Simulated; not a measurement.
## Tl (P6_3/mmc, 2 atoms in the cell): heat capacity C_V against temperature, fitted and tested on a withheld row

System: Tl (P6_3/mmc, 2 atoms in the cell), 2 Tl in the cell. Cell as run: a = 3.502, b = 3.502, c = 5.393 Å, angles 90.0, 90.0, 120.0°, 2 atoms. From the study “Lattice dynamics of Tl (P6_3/mmc, 2 atoms in the cell)”.

Method: DFT PBEsol, scalar-relativistic, plane waves, PAW; PAW set soft_1. Settings shared by all rows: cutoff 420 eV, 15×15×8 k-mesh, 3×3×2 q-mesh, Methfessel-Paxton occupations, smearing width 0.2 eV, PAW set soft 1. The program's warnings: eigensolver not converged and vibrations at or below zero. Spin-orbit coupling is left out, which can matter for the heavy elements here. A phonon run warned that its eigensolver left some bands unconverged in a pass. These are harmonic frequencies at zero temperature: anharmonic shifts, linewidths and thermal expansion are left out.

Harmonic thermodynamic functions per atom, from the density of states. Interpolated from a 3×3×2 q mesh.

The table, with one value held back:

| temperature (K) | heat capacity C_V (J/mol-atom/K) |
| --- | --- |
| 0 | 0.00 |
| 50 | 21.11 |
| 100 | 23.86 |
| 200 | 24.66 |
| 300 | ? |
| 400 | 24.86 |
| 500 | 24.89 |
| 600 | 24.90 |
| 700 | 24.91 |
| 800 | 24.91 |
| 900 | 24.92 |
| 1000 | 24.92 |

**Question.** Choose a law, fit it, and give the withheld heat capacity C_V (temperature = 300 K).

**Law.** At high temperature the harmonic heat capacity approaches 3R as C_V = 3R (1 − Θ²/20T² + b/T⁴), a parabola in 1/T², with Θ the second-moment Debye temperature. Only rows above 0.85 × 3R are used. In symbols, C_V = c0 + c1 w + c2 w², w = 10⁴/T², with heat capacity C_V in J/mol-atom/K.

**Fit.** Least squares on 9 rows gives c0 = 24.9308, c1 = -1.0896 and c2 = 0.018744.

| temperature (K) | w | computed | fit | computed − fit |
| --- | --- | --- | --- | --- |
| 100 | 1 | 23.86 | 23.860 | 0.000 |
| 200 | 0.25 | 24.66 | 24.660 | 0.000 |
| 400 | 0.0625 | 24.86 | 24.863 | -0.003 |
| 500 | 0.04 | 24.89 | 24.887 | 0.003 |
| 600 | 0.027778 | 24.90 | 24.901 | -0.001 |
| 700 | 0.020408 | 24.91 | 24.909 | 0.001 |
| 800 | 0.015625 | 24.91 | 24.914 | -0.004 |
| 900 | 0.012346 | 24.92 | 24.917 | 0.003 |
| 1000 | 0.01 | 24.92 | 24.920 | 0.000 |

The intercept, 24.93, stands against 3R = 24.94 J/(mol K). From the linear term, Θ = √(−20 × 10⁴ c1 / c0) = 93.5 K.

**Prediction.** At temperature = 300 K, w = 0.11111, so the law predicts 24.810 J/mol-atom/K. The computed value is 24.81 J/mol-atom/K, within one unit of its last digit of the prediction. The row lies between fitted rows, so this is an interpolation. The miss is of the size of the rounding of the printed values.

Run time: 38 s on 4 threads of AMD EPYC 9R45 (Zen 5), shared host (DFPT phonons, PBEsol, Tl, 2 atoms, k-mesh 15×15×8, cutoff 420 eV, q-mesh 3×3×2).

[Hosts, paths, dates, database ids (printed as entryN), source tags and the programs' standing remarks are cut or masked in the printed files.]
